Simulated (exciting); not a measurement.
# O K-edge absorption of BAsO4, all-electron BSE, part 3 of 3

Aim: the O K absorption edge of BAsO4 with the electron–hole interaction treated explicitly, and what each term of the kernel does.

exciting sodium; X-ray absorption, core-level Bethe-Salpeter equation, exchange and statically screened direct term, Tamm-Dancoff, all-electron LAPW+lo LDA.

So far. Step 6 (Exchange alone): Maxima (height): 1.3 eV (0.49), 4.0 eV (0.53), 8.5 eV (0.65), 9.9 eV (0.77) and 14.0 eV (0.35); 3 lower ones aren't listed. The spectrum differs from the independent-particle run by 3 % r.m.s. Step 7 (Direct term alone): Maxima (height): -2.8 eV (1.02), 0.8 eV (0.74), 2.1 eV (0.66), 3.7 eV (0.58) and 5.0 eV (0.71); 1 lower ones aren't listed. The spectrum differs from the singlet run by 6 % r.m.s.

The database entry behind the starting cell is an old determination (1934), so it need not match the best structure at ambient conditions.

**9. Local-field cutoff**

Changed against the first singlet run: cutoff of the kernels (bohr⁻¹) from 3 to 1.5.

input.xml

```
<input>
  <title>BAsO4</title>
  <structure speciespath="." autormt="false" epslat="1.0e-5">
    <crystal>
      <basevect>-4.2121995310 4.2121995310 6.4212893703</basevect>
      <basevect>4.2121995310 -4.2121995310 6.4212893703</basevect>
      <basevect>4.2121995310 4.2121995310 -6.4212893703</basevect>
    </crystal>
    <species speciesfile="As.xml" rmt="1.765">
      <atom coord="0.0000000000 0.0000000000 0.0000000000"/>
    </species>
    <species speciesfile="O.xml" rmt="1.279">
      <atom coord="0.0200000000 0.6000000000 0.9000000000"/>
      <atom coord="0.8800000000 0.9800000000 0.5800000000"/>
      <atom coord="0.7000000000 0.1200000000 0.1000000000"/>
      <atom coord="0.4000000000 0.3000000000 0.4200000000"/>
    </species>
    <species speciesfile="B.xml" rmt="1.447">
      <atom coord="0.7500000000 0.2500000000 0.5000000000"/>
    </species>
  </structure>
  <groundstate do="skip" xctype="LDA_PW" ngridk="4 4 4" rgkmax="7" gmaxvr="15" nempty="8" swidth="0.001" maxscl="100" epsengy="1e-5"/>
  <xs xstype="BSE" ngridk="3 3 4" ngridq="3 3 4" vkloff="0.097 0.273 0.493" rgkmax="7" nempty="29" gqmax="1.5" lmaxapwwf="5" lmaxemat="2" broad="0.01654" tevout="true">
    <energywindow intv="18.118 19.735" points="439"/>
    <screening screentype="full" nempty="50"/>
    <BSE xas="true" xasspecies="2" xasatom="1" xasedge="K" bsetype="singlet" nstlxas="1 25"/>
    <qpointset>
      <qpoint>0 0 0</qpoint>
    </qpointset>
    <plan>
      <doonly task="xsgeneigvec"/>
      <doonly task="screen"/>
      <doonly task="scrcoulint"/>
      <doonly task="exccoulint"/>
    </plan>
  </xs>
</input>
```

Started as:

```
> OMP_NUM_THREADS=1 mpirun -n 2 exciting
```

Numbers of over 12 decimals in the logs are rounded to 6 here.

The log of the run:

```text
| EXCITING SODIUM started for task xsgeneigvec ( 301)                          =
One-shot GS runs for BSE calculations
One-shot GS runs for k+qmt/2 grids
Info(xsgeneigvec): Generating eigenvectors for Q-point      1
Info(xsgeneigvec): Generation of eigenvectors finished
| EXCITING SODIUM started for task screen ( 430)                               =
Info(screenlauncher): Calculating screening for unshifted q-grid.
Info(screenlauncher): Number of q points:      29
Info(screenlauncher): lowest (partially)  unoccupied state:     22
Info(screenlauncher): highest (partially) occupied state  :     21
Info(screenlauncher): number of occupied states considered:   21
Info(screenlauncher): number of unoccupied states considered:   51
Info(screenlauncher): Starting loop over q-points
Info(screenlauncher): Screening for unshifted q-grid finished
Info(screenlauncher): Screening finished
| EXCITING SODIUM started for task scrcoulint ( 440)                           =
Info(scrcoulintlauncher): Setting up screened Coulomb interaction matrix W.
Info(scrcoulintlauncher): Using momentum transfer vectors from list :   1 to  1
Info(scrcoulintlauncher): Calculating screened Coulomb interaction matrix W
Info(scrcoulintlauncher): Momentum transfer list index: iqmt=  1
Info(scrcoulintlauncher): Momentum transfer: vqmtl=   0.000   0.000   0.000
Info(scrcoulintlauncher): Calculating RR block of W
Info(scrcoulint): Inspecting occupations...
Info(setranges_modxs): Number of non-reduced k-points:       36
Info(setranges_modxs): Number of states considered:       51
Info(setranges_modxs): Number of (partially) occupied states:        2
Info(setranges_modxs): Highest (partially) occupied states:       21
Info(setranges_modxs): Number of (partially) unoccupied states:       30
Info(setranges_modxs): Lowest (partially) unoccupied states:       22
Info(scrcoulint): Selecting transitions...
Info(select_transitions): Inspecting transitions in the  band interval:
  lowest occupied state:   1
  highest occupied state:   2
  lowest unoccupied state:  22
  highest unoccupied state:  46
  Opening gap with a scissor of:      0.000/H      0.000/eV
Info(select_transitions): Number of participating transitions:    1800
Info(scrcoulint): Size of file SCCLI will be about     0.024810 GB
Info(scrcoulint): Using q-grid
Info(scrcoulint): Number of reduced q-points:     29
Info(scrcoulint): Number of non-reduced q-points:     36
Info(scrcoulint): Calculating W(G1,G2,qr) fourier coefficients
Info(scrcoulint): Calculating W matrix elements
Info(scrcoulintlauncher): Screened coulomb interaction finished for iqmt=   1
| EXCITING SODIUM started for task exccoulint ( 441)                           =
Info(exccoulintlauncher): Setting up exchange interaction matrix V.
Info(exccoulintlauncher): Using momentum transfer vectors from list :   1 to  1
Info(exccoulintlauncher):Calculating exchange interaction matrix V
Info(exccoulintlauncher): Momentum transfer list index: iqmt=  1
Info(exccoulintlauncher): Momentum transfer: vqmtl=   0.000   0.000   0.000
Info(exccoulintlauncher): Calculating RR block of V
Info(exccoulint): Inspecting occupations...
Info(setranges_modxs): Number of non-reduced k-points:       36
Info(setranges_modxs): Number of states considered:       51
Info(setranges_modxs): Number of (partially) occupied states:        2
Info(setranges_modxs): Highest (partially) occupied states:       21
Info(setranges_modxs): Number of (partially) unoccupied states:       30
Info(setranges_modxs): Lowest (partially) unoccupied states:       22
Info(exccoulint): Selecting transitions...
Info(select_transitions): Inspecting transitions in the  band interval:
  lowest occupied state:   1
  highest occupied state:   2
  lowest unoccupied state:  22
  highest unoccupied state:  46
  Opening gap with a scissor of:      0.000/H      0.000/eV
Info(select_transitions): Number of participating transitions:    1800
Info(exccoulint): Size of file EXCLI will be about     0.024810 GB
Abort is in progress...hit ctrl-c again to forcibly terminate
```

The job ended after 10 min (2 MPI ranks of Arm Neoverse V2, shared host).

The run was cut off at its time limit.

**10. Shipped basis**

Changed against the first singlet run: added local orbitals (Ha) from 0.9 to none.

Edit input.xml of step 9 so:

```diff
@@ -22,4 +22,4 @@
   <groundstate do="skip" xctype="LDA_PW" ngridk="4 4 4" rgkmax="7" gmaxvr="15" nempty="8" swidth="0.001" maxscl="100" epsengy="1e-5"/>
-  <xs xstype="BSE" ngridk="3 3 4" ngridq="3 3 4" vkloff="0.097 0.273 0.493" rgkmax="7" nempty="29" gqmax="1.5" lmaxapwwf="5" lmaxemat="2" broad="0.01654" tevout="true">
-    <energywindow intv="18.118 19.735" points="439"/>
+  <xs xstype="BSE" ngridk="3 3 4" ngridq="3 3 4" vkloff="0.097 0.273 0.493" rgkmax="7" nempty="29" gqmax="3" lmaxapwwf="5" lmaxemat="2" broad="0.01654" tevout="true">
+    <energywindow intv="18.123 19.740" points="439"/>
     <screening screentype="full" nempty="50"/>
@@ -31,2 +31,5 @@
       <doonly task="xsgeneigvec"/>
+      <doonly task="writepmatxs"/>
+      <doonly task="scrgeneigvec"/>
+      <doonly task="scrwritepmat"/>
       <doonly task="screen"/>
```

Started as:

```
> OMP_NUM_THREADS=1 mpirun -n 2 exciting
```

The log of the run:

```text
| EXCITING SODIUM started for task xsgeneigvec ( 301)                          =
One-shot GS runs for BSE calculations
One-shot GS runs for k+qmt/2 grids
Info(xsgeneigvec): Generating eigenvectors for Q-point      1
Info(xsgeneigvec): Generation of eigenvectors finished
| EXCITING SODIUM started for task writepmatxs ( 320)                          =
Info(writepmatxs): Momentum matrix elements finished
| EXCITING SODIUM started for task scrgeneigvec ( 401)                         =
One-shot GS runs for BSE calculations
One-shot GS runs for k+qmt/2 grids
Info(xsgeneigvec): Generating eigenvectors for Q-point      1
Using screening GS parameters.
Info(xsgeneigvec): Generation of eigenvectors finished
| EXCITING SODIUM started for task scrwritepmat ( 420)                         =
Info(writepmatxs): Momentum matrix elements finished
Info(scrwritepmat): Momentum matrix elements for screening finished
| EXCITING SODIUM started for task screen ( 430)                               =
Info(screenlauncher): Calculating screening for unshifted q-grid.
Info(screenlauncher): Number of q points:      29
Info(screenlauncher): lowest (partially)  unoccupied state:     22
Info(screenlauncher): highest (partially) occupied state  :     21
Info(screenlauncher): number of occupied states considered:   21
Info(screenlauncher): number of unoccupied states considered:   51
Info(screenlauncher): Starting loop over q-points
```

Run time: 2.1 min. Hardware: 2 MPI ranks.

The run was cut off at its time limit.

**11. From independent particles to the full kernel**

| level | curve passes 0.15 (eV) | highest maximum (eV) | its height |
| --- | --- | --- | --- |
| IP | 0.4 | 9.8 | 0.77 |
| RPA | 0.4 | 9.9 | 0.77 |
| direct only | -3.9 | -2.8 | 1.02 |
| singlet | -3.8 | -2.7 | 1.00 |

| E (eV) | IP | RPA | direct only | singlet |
| --- | --- | --- | --- | --- |
| -6.0 | 0.01 | 0.01 | 0.03 | 0.03 |
| -5.0 | 0.01 | 0.01 | 0.05 | 0.05 |
| -4.0 | 0.01 | 0.01 | 0.13 | 0.12 |
| -3.0 | 0.01 | 0.01 | 0.77 | 0.64 |
| -2.0 | 0.02 | 0.02 | 0.32 | 0.36 |
| -1.0 | 0.04 | 0.03 | 0.21 | 0.21 |
| 0.0 | 0.10 | 0.09 | 0.48 | 0.45 |
| 1.0 | 0.40 | 0.36 | 0.69 | 0.69 |
| 2.0 | 0.26 | 0.27 | 0.63 | 0.61 |
| 3.0 | 0.28 | 0.27 | 0.53 | 0.53 |
| 4.0 | 0.54 | 0.52 | 0.57 | 0.57 |
| 5.0 | 0.38 | 0.39 | 0.71 | 0.71 |
| 6.0 | 0.34 | 0.34 | 0.52 | 0.54 |
| 7.0 | 0.39 | 0.38 | 0.38 | 0.40 |
| 8.0 | 0.60 | 0.58 | 0.27 | 0.28 |
| 9.0 | 0.67 | 0.65 | 0.21 | 0.21 |
| 10.0 | 0.75 | 0.77 | 0.16 | 0.17 |
| 11.0 | 0.46 | 0.49 | 0.17 | 0.17 |
| 12.0 | 0.30 | 0.31 | 0.18 | 0.19 |
| 13.0 | 0.30 | 0.31 | 0.14 | 0.14 |
| 14.0 | 0.34 | 0.35 | 0.14 | 0.14 |
| 15.0 | 0.24 | 0.25 | 0.14 | 0.14 |
| 16.0 | 0.24 | 0.25 | 0.14 | 0.14 |
| 17.0 | 0.25 | 0.26 | 0.12 | 0.13 |
| 18.0 | 0.22 | 0.23 | 0.13 | 0.14 |
| 19.0 | 0.22 | 0.23 | 0.12 | 0.12 |

**12. Summary of results**

```json
{
  "absorber and edge": "O K, atom 2",
  "surroundings": "1 B at 1.49 Å and 1 As at 1.66 Å (bent, 126°, site symmetry 1)",
  "first bright state": "-2.66 eV from the Kohn–Sham onset, on this mesh",
  "highest maximum": "-2.7 eV",
  "cost of the BSE run": "24 min on 2 MPI ranks of Arm Neoverse V2, shared host; the last task ran on as many threads"
}
```

What this shows: Is a core exciton bound? Yes on this mesh: the first bright state (over 5 % of the brightest) lies at -2.66 eV from the Kohn–Sham onset and at -2.85 eV from the lowest bare transition of its own mesh; weaker or dark states reach down to -2.74 eV. Changing the half width (eV) from 0.45 to 1.35 alters the spectrum by 27 % r.m.s. Exchange alone changes the independent-particle spectrum by 3 % r.m.s. Leaving exchange out of the full kernel changes the spectrum by 6 % r.m.s. A mesh of 36 points doesn't converge binding energies, and fine structure above the first lines is partly noise of the mesh. The kernel cutoff is low for a compact core orbital, so the effect of exchange is a lower bound. The zero comes from the unshifted 4×4×4 ground-state mesh; it is exact only where the band minimum lies on that mesh. The Kohn–Sham onset, 505 eV, is no photon energy: the scale needs a rigid shift. Bands and screening come from semilocal DFT, whose small gap overscreens. Vibrations and energy-dependent lifetimes are left out. The structure is a published determination, not relaxed.

[Banner, clock and machine lines of the logs are left out without a mark of their own.]

[Logs are printed without paths, hosts, clocks, repeated set-up lines and the standing remarks that a program may print on its own settings, such as how far it seeks lower states.]

[Hosts, paths, dates, database ids (printed as entryN), source tags and the programs' standing remarks are cut or masked in the printed files.]
